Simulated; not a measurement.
# La3Al (P6_3/mmc): relaxation for a chemical potential

Wanted: La3Al (P6_3/mmc) at rest, in the settings of the defect cells.

Calculated with an electronic-structure code; plane-wave PAW DFT, PBEsol; relaxation of a reference phase for chemical potentials; PAW set soft_1.

### Step 1. The starting structure

Symmetry: P6_3/mmc, No. 194, hexagonal system. Conventional cell: a = 7.251 Å, b = 7.251 Å, c = 5.458 Å, α = 90.00°, β = 90.00°, γ = 120.00°. Nearest to La lie 6 La at 3.29 to 3.56 Å and 4 Al at 3.32 to 3.63 Å. Nearest to Al lie 12 La at 3.32 to 3.63 Å. Farther neighbours are not listed.

### Step 2. Reference phase

Cell and atoms are relaxed together, until forces and stress fall under their thresholds.

Contents of pbesol/input.yaml:

```yaml
crystal:
  lattice:
    - [7.2507407, 0.0, 0.0]
    - [-3.6253704, 6.2793257, 0.0]
    - [0.0, 0.0, 5.4577219]
  atoms:
    - { symbol: La, position: [0.18209388, 0.36418775, 0.75] }
    - { symbol: La, position: [0.63581225, 0.81790612, 0.75] }
    - { symbol: La, position: [0.18209388, 0.81790612, 0.75] }
    - { symbol: La, position: [0.81790612, 0.63581225, 0.25] }
    - { symbol: La, position: [0.36418775, 0.18209388, 0.25] }
    - { symbol: La, position: [0.81790612, 0.18209388, 0.25] }
    - { symbol: Al, position: [0.66666667, 0.33333333, 0.75] }
    - { symbol: Al, position: [0.33333333, 0.66666667, 0.25] }
basis:
  ecutwfc: 420
  xc_grid: 2
hamiltonian:
  xc: pbesol
  pseudopotentials: { kind: paw, paw: { folder: soft_1 }, xc_functional: pbe }
kpoints:
  mp_grid: { grid: [6, 6, 7] }
scf:
  occupations: { method: fermi_dirac, width: 0.05 }
  max_iter: 150
output:
  forces: true
  stress: true
relax:
  f_tol: 0.01
  max_steps: 60
  cell: {}
checkpoint:
  write: "../pbesol.run"
  compress: false
  write_wavefunctions: false
  write_every: 100000
```

Command:

```
> dft run input.yaml --threads 4 --pin off --max-ram 6594MiB --backend cpu --events-out ev --progress --plain --runs-dir out
```

Numbers of over 12 decimals in the logs are rounded to 6 here.

Log:

```text
[... repeated set-up lines and file paths are left out, and long positions are rounded to six places ...]
Engine: dft, aarch64-unknown-linux-gnu
Pseudopotentials: kind: paw
Pseudopotential: La, paw, valence charge 11, recommended cutoff 420 eV (normal), soft_1/La.paw
Pseudopotential: Al, paw, valence charge 3, recommended cutoff 420 eV (normal), soft_1/Al.paw
Functional definition: PBEsol
  exchange = pbesol_x
  correlation = pbesol_c
Crystal: 8 atoms, lattice volume = 248.489 Å³
Basis set: ecut = 420 eV, 4807 PW (Γ), exchange–correlation on 100×100×80 points (8 copies of the dense FFT grid, shifted against one another)
Bands: 44, of which v1, the nominal top of the filled ones, is band 36 counted from 1 (35 counted from 0)
Symmetry: 24 space group operations
Space group: P63/mmc (ITA 194), of the structure as read, at distance tolerance 6.3e-5 Å
k-points: 28 of 252
Non-local potential: La, projectors of the file, l = 0: 3, l = 1: 2, l = 2: 2, l = 3: 3
Non-local potential: Al, projectors of the file, l = 0: 2, l = 1: 2, l = 2: 1
PAW form: soft (Blöchl's): semilocal exchange-correlation on the pseudo side does not see the compensation charge
PAW frozen core: La, regenerated for the run's functional, and the local potential with it (the file was generated under x = pbe(κ = 0.804, μ = 0.219515), c = pbe(β = 0.066725))
PAW frozen core: Al, regenerated for the run's functional, and the local potential with it (the file was generated under x = pbe(κ = 0.804, μ = 0.219515), c = pbe(β = 0.066725))
PAW one-centre angular grid: La, 590 points (default); XC on 64 Gauss nodes
PAW one-centre angular grid: Al, 110 points (default); XC on 64 Gauss nodes
Initial density: superposition of atomic densities (chi_scale 0.1, normalization cell, long waves kept (reshape's long-wave potential 0.00 eV rms))
Initial wavefunctions: pseudopotential atomic-orbital guess
Functional: x = pbesol(κ = 0.804, μ = 0.123457), c = pbesol(β = 0.046)
SCF iter   1: F=—  HF=-38020.520494 eV  |F-HF|=—  |Δ(HF+E_count)|=         —  Δρ=2.55e-2  dr2=3.24e0  ethr=3.10e-3  ⟨swp⟩=7.2  Hψ=6620  notcnv=0
preconditioner: auto → Kerker (q_TF=auto, 2.219 Å⁻¹)  [metal: Δε(μ)=0.087 eV  Ē_g=11.171 eV  σ=0.050 eV  W_gap=0.40  n_scr=44 (ndim 8)  ℏωp=18.2 eV  f_vac=0.000  D(μ)=6.13/eV (n_scr^D=44)]
SCF iter   2: F=—  HF=-38019.874160 eV  |F-HF|=—  |Δ(HF+E_count)|=   6.46e-1  Δρ=1.46e-2  dr2=1.06e0  ethr=3.10e-3  ⟨swp⟩=3.3  Hψ=1782  notcnv=0
SCF iter   3: F=—  HF=-38019.553164 eV  |F-HF|=—  |Δ(HF+E_count)|=   3.21e-1  Δρ=2.43e-3  dr2=2.25e-2  ethr=1.48e-3  ⟨swp⟩=6.1  Hψ=2839  notcnv=0  defer=1
SCF iter   4: F=—  HF=-38019.551345 eV  |F-HF|=—  |Δ(HF+E_count)|=   1.82e-3  Δρ=1.08e-3  dr2=6.49e-3  ethr=3.13e-5  ⟨swp⟩=3.8  Hψ=2616  notcnv=0  defer=1
SCF iter   5: F=—  HF=-38019.549684 eV  |F-HF|=—  |Δ(HF+E_count)|=   1.66e-3  Δρ=2.52e-4  dr2=3.75e-4  ethr=9.01e-6  ⟨swp⟩=3.4  Hψ=2484  notcnv=0
SCF iter   6: F=—  HF=-38019.549594 eV  |F-HF|=—  |Δ(HF+E_count)|=   9.03e-5  Δρ=5.78e-5  dr2=1.21e-5  ethr=5.20e-7  ⟨swp⟩=2.8  Hψ=2390  notcnv=0
SCF iter   7: F=—  HF=-38019.549519 eV  |F-HF|=—  |Δ(HF+E_count)|=   7.53e-5  Δρ=1.21e-5  dr2=7.48e-7  ethr=1.68e-8  ⟨swp⟩=2.2  Hψ=2308  notcnv=0
SCF iter   8: F=-38019.549519 eV  HF=-38019.549519 eV  |F-HF|=6.42e-9  |Δ(HF+E_count)|=   1.18e-7  Δρ=2.36e-6  dr2=1.75e-8  ethr=1.39e-10  ⟨swp⟩=5.5  Hψ=5418  notcnv=0
SCF 1 converged in 8 iterations: F = -38019.549519 eV  dr2 = 1.75e-8
  greatest PAW one-centre occupation: 0.971 electrons in one spin orbital (limit 2), on the La atom at site 5 (counted from 0), in its partial waves of l = 0
relax step   1: F+E_penalty+E_count = -38019.54951852 eV  Δ(F+E_penalty+E_count) = +0.000e0 eV  max|allowed force component| = 8.608e-3 eV/Å  Δτ_max = 0.0000 Å  P = -2.392 GPa  Ω = 248.489 Å³  (8 SCF iters, dr2 threshold 1.00e-7 eV, accepted)
[... the SCF cycles and remarks between the steps are left out from here to the last step ...]
relax step   2: F+E_penalty+E_count = -38019.66987791 eV  Δ(F+E_penalty+E_count) = -1.204e-1 eV  max|allowed force component| = 1.676e-2 eV/Å  Δτ_max = 0.0187 Å  P = +0.343 GPa  Ω = 231.284 Å³  energy of the carried Pulay correction = +8.825e-4 eV  (7 SCF iters, dr2 threshold 8.00e-7 eV, accepted)
relax step   3: F+E_penalty+E_count = -38019.67201638 eV  Δ(F+E_penalty+E_count) = -2.138e-3 eV  max|allowed force component| = 2.785e-3 eV/Å  Δτ_max = 0.0045 Å  P = -0.024 GPa  Ω = 233.344 Å³  energy of the carried Pulay correction = +7.744e-4 eV  (5 SCF iters, dr2 threshold 4.05e-7 eV, accepted)
Basis set: ecut = 420 eV, 4583 PW (Γ), exchange–correlation on 96×96×72 points (8 copies of the dense FFT grid, shifted against one another)
Initial wavefunctions: pseudopotential atomic-orbital guess (no wavefunctions were taken with the density)
iter 1 solved again at ethr=7.55e-8 eV; its pass at ethr=3.10e-3 eV (dr2=5.43e-5 eV) is discarded
SCF iter   1: F=—  HF=-38019.671306 eV  |F-HF|=—  |Δ(HF+E_count)|=         —  Δρ=1.99e-5  dr2=1.36e-7  ethr=7.55e-8  ⟨swp⟩=4.5  Hψ=10455  notcnv=0
SCF iter   2: F=—  HF=-38019.671406 eV  |F-HF|=—  |Δ(HF+E_count)|=   1.00e-4  Δρ=1.08e-5  dr2=4.92e-8  ethr=1.89e-10  ⟨swp⟩=2.7  Hψ=2348  notcnv=0
SCF iter   3: F=—  HF=-38019.671407 eV  |F-HF|=—  |Δ(HF+E_count)|=   1.17e-7  Δρ=7.02e-7  dr2=2.34e-9  ethr=6.84e-11  ⟨swp⟩=2.0  Hψ=2254  notcnv=0
SCF iter   4: F=—  HF=-38019.671407 eV  |F-HF|=—  |Δ(HF+E_count)|=  2.18e-10  Δρ=2.75e-7  dr2=3.52e-10  ethr=3.25e-12  ⟨swp⟩=2.0  Hψ=1610  notcnv=0
SCF iter   5: F=-38019.671407 eV  HF=-38019.671407 eV  |F-HF|=7.28e-12  |Δ(HF+E_count)|=  5.09e-11  Δρ=5.56e-8  dr2=1.02e-11  ethr=1.00e-12  ⟨swp⟩=5.2  Hψ=4825  notcnv=0
SCF 4 converged in 5 iterations: F = -38019.671407 eV  dr2 = 1.02e-11
relax step   4: F+E_penalty+E_count = -38019.67140653 eV  Δ(F+E_penalty+E_count) = +6.099e-4 eV  max|allowed force component| = 2.904e-3 eV/Å  Δτ_max = 0.0000 Å  P = -0.027 GPa  Ω = 233.344 Å³  stress off target by 4.01e-2 GPa  SCF on the basis re-selected at this cell (its energy is not comparable with the rows above)  (5 SCF iters)
basis re-selected at this cell: Δ(F+E_penalty+E_count) = +6.099e-4 eV, ΔP = -0.003 GPa vs the last step (what re-selecting the basis moved, of the pressure what is left beyond the Pulay correction that the steps carried, after the strain that the cell walked [...]
SCF converged after 5 iterations
Free energy (F): -38019.671407 eV
Harris-Foulkes:  -38019.671407 eV  (|F-HF|=7.28e-12)
Internal energy: -38019.605082 eV  (E = F + TS)
E sigma→0 (E₀):  -38019.638244 eV
Entropy (-TS):   -0.066324 eV (-8.291 meV/atom)
Fermi energy:    11.430400 eV
--- Per-component energies (eV) ---
  E_band       = -191.458472
  E_kinetic    = 1173.535358
  E_local      = -1904.479564  (includes V_loc(G=0)·N_el)
  E_nonlocal   = 552.432167
  E_hartree    = 684.990813
  E_xc         = -929.866022
  E_vxc        = -932.413707  (∫ρ·V_xc dr)
  E_paw        = -32885.192287  (= ΣΔE_a)
  E_vpaw       = -450.514368  (= ΣTr[D̂ρ^β])
  E_aug_tail   = -0.000008  (compensation charges beyond the density's cutoff)
  E_ewald      = -4712.078035
  E_core_change = 1.052495  (= ΣΔE_core)
  E_smearing   = -0.066324  (= −TS)
  E_closure    = 0.000000  (closes the sum)
  Σ components = -38019.671407   (vs F -38019.671407, Δ=0.00e0)
--- Forces (eV/Å), atoms counted from 1 ---
  atom   1  La     0.00000000    -0.00290391     0.00000000
  atom   2  La     0.00251486     0.00145196     0.00000000
  atom   3  La    -0.00251486     0.00145196     0.00000000
  atom   4  La    -0.00000000     0.00290391     0.00000000
  atom   5  La    -0.00251486    -0.00145196     0.00000000
  atom   6  La     0.00251486    -0.00145196     0.00000000
  atom   7  Al     0.00000000     0.00000000     0.00000000
  atom   8  Al    -0.00000000    -0.00000000     0.00000000
  max |Σ_I F_I| component: 1.01e-17 eV/Å
--- Stress (GPa, compression-positive) ---
       -0.040076       0.000000       0.000000
        0.000000      -0.040076       0.000000
        0.000000       0.000000      -0.001350
  P = ⅓ Tr σ = -0.0272 GPa (-0.272 kbar)
--- Relaxed structure (3 steps of the walk, 3 accepted, 1 SCFs on fresh bases) ---
  F+E_penalty+E_count = -38019.67140653 eV   max|allowed force component| = 2.904e-3 eV/Å   (the final SCF, on the basis selected at the relaxed cell)
  cell:  # Å, volume = 233.3443 Å³
    - [7.082429, 2.8197409920125418e-8, 0.0]
    - [-3.541214, 6.133563, 0.0]
    - [0.0, 0.0, 5.371581]
  atoms:
    - { symbol: La, position: [0.180962, 0.361924, 0.750000] }
    - { symbol: La, position: [0.638076, 0.819038, 0.750000] }
    - { symbol: La, position: [0.180962, 0.819038, 0.750000] }
    - { symbol: La, position: [0.819038, 0.638076, 0.25] }
    - { symbol: La, position: [0.361924, 0.180962, 0.25] }
    - { symbol: La, position: [0.819038, 0.180962, 0.25] }
    - { symbol: Al, position: [0.666667, 0.333333, 0.750000] }
    - { symbol: Al, position: [0.333333, 0.666667, 0.25] }
```

Run time: 28 s. Hardware: 4 threads of Arm Neoverse V1, shared host; peak memory 0.86 GiB.

Relaxation path:

| step | energy less that of the first step (eV) | largest force component (eV/Å) | pressure (GPa) | volume (Å³) |
| --- | --- | --- | --- | --- |
| 1 | 0.0000 | 0.0086 | -2.39 | 248.49 |
| 2 | -0.1204 | 0.0168 | 0.34 | 231.28 |
| 3 | -0.1225 | 0.0028 | -0.02 | 233.34 |
| 4* | -0.1219 | 0.0029 | -0.03 | 233.34 |

Relaxation steps marked * repeat the geometry before them on a plane-wave basis chosen anew for their cell, so energy and pressure can jump there.

Forces are held to the 24 operations that the run works with; a distortion that breaks them can't arise in this run.

| conventional cell, symmetrised | before | after | change |
| --- | --- | --- | --- |
| a (Å) | 7.251 | 7.082 | -2.3 % |
| b (Å) | 7.251 | 7.082 | -2.3 % |
| c (Å) | 5.458 | 5.372 | -1.6 % |
| volume (Å³/atom) | 31.06 | 29.17 | -6.1 % |

The atoms that moved most (Å, as changes of fractional coordinates times the final cell):

| atom | dx | dy | dz | length |
| --- | --- | --- | --- | --- |
| La6 | 0.012 | -0.007 | 0.000 | 0.014 |
| La3 | -0.012 | 0.007 | 0.000 | 0.014 |
| La2 | 0.012 | 0.007 | 0.000 | 0.014 |
| La4 | 0.000 | 0.014 | 0.000 | 0.014 |
| La1 | 0.000 | -0.014 | 0.000 | 0.014 |
| La5 | -0.012 | -0.007 | 0.000 | 0.014 |

The relaxed structure:

```xyz
8
Lattice="7.0824 0.0000 0.0000 -3.5412 6.1336 0.0000 0.0000 0.0000 5.3716" Properties=species:S:1:pos:R:3 pbc="T T T"
La    0.0000    2.2199    4.0287
La    1.6187    5.0236    4.0287
La   -1.6187    5.0236    4.0287
La    3.5412    3.9137    1.3429
La    1.9225    1.1099    1.3429
La    5.1600    1.1099    1.3429
Al    3.5412    2.0445    4.0287
Al    0.0000    4.0890    1.3429
```

This step gave:

| Item | Value |
| --- | --- |
| energy per atom on the program's zero | -4752.4548 eV |

The relaxation ends with a largest force component of 0.0029 eV/Å and a pressure of -0.03 GPa.

### Step 3. What came out

```
formation energy from La (dhcp) and Al (fcc) : -0.212 eV/atom
volume per atom, start and end               : 31.06 and 29.17 Å³
cell vectors at the end, lengths             : 7.082, 7.082, 5.372 Å
```

The cell shrank by 6.1 % in volume. From the first step to the last the energy fell by 0.122 eV, across changes of basis, and the largest move was 0.014 Å (La6 and 5 other atoms alike). The energy per atom is on the program's own zero and has a meaning only in differences between runs alike.

[Logs are printed without paths, hosts, clocks, repeated set-up lines and the standing remarks that a program may print on its own settings, such as how far it seeks lower states.]

[Elemental Th, Pa, Ac and Ra were run at their measured lattice, without relaxation.]

[Hosts, paths, dates, database ids (printed as entryN), source tags and the programs' standing remarks are cut or masked in the printed files.]
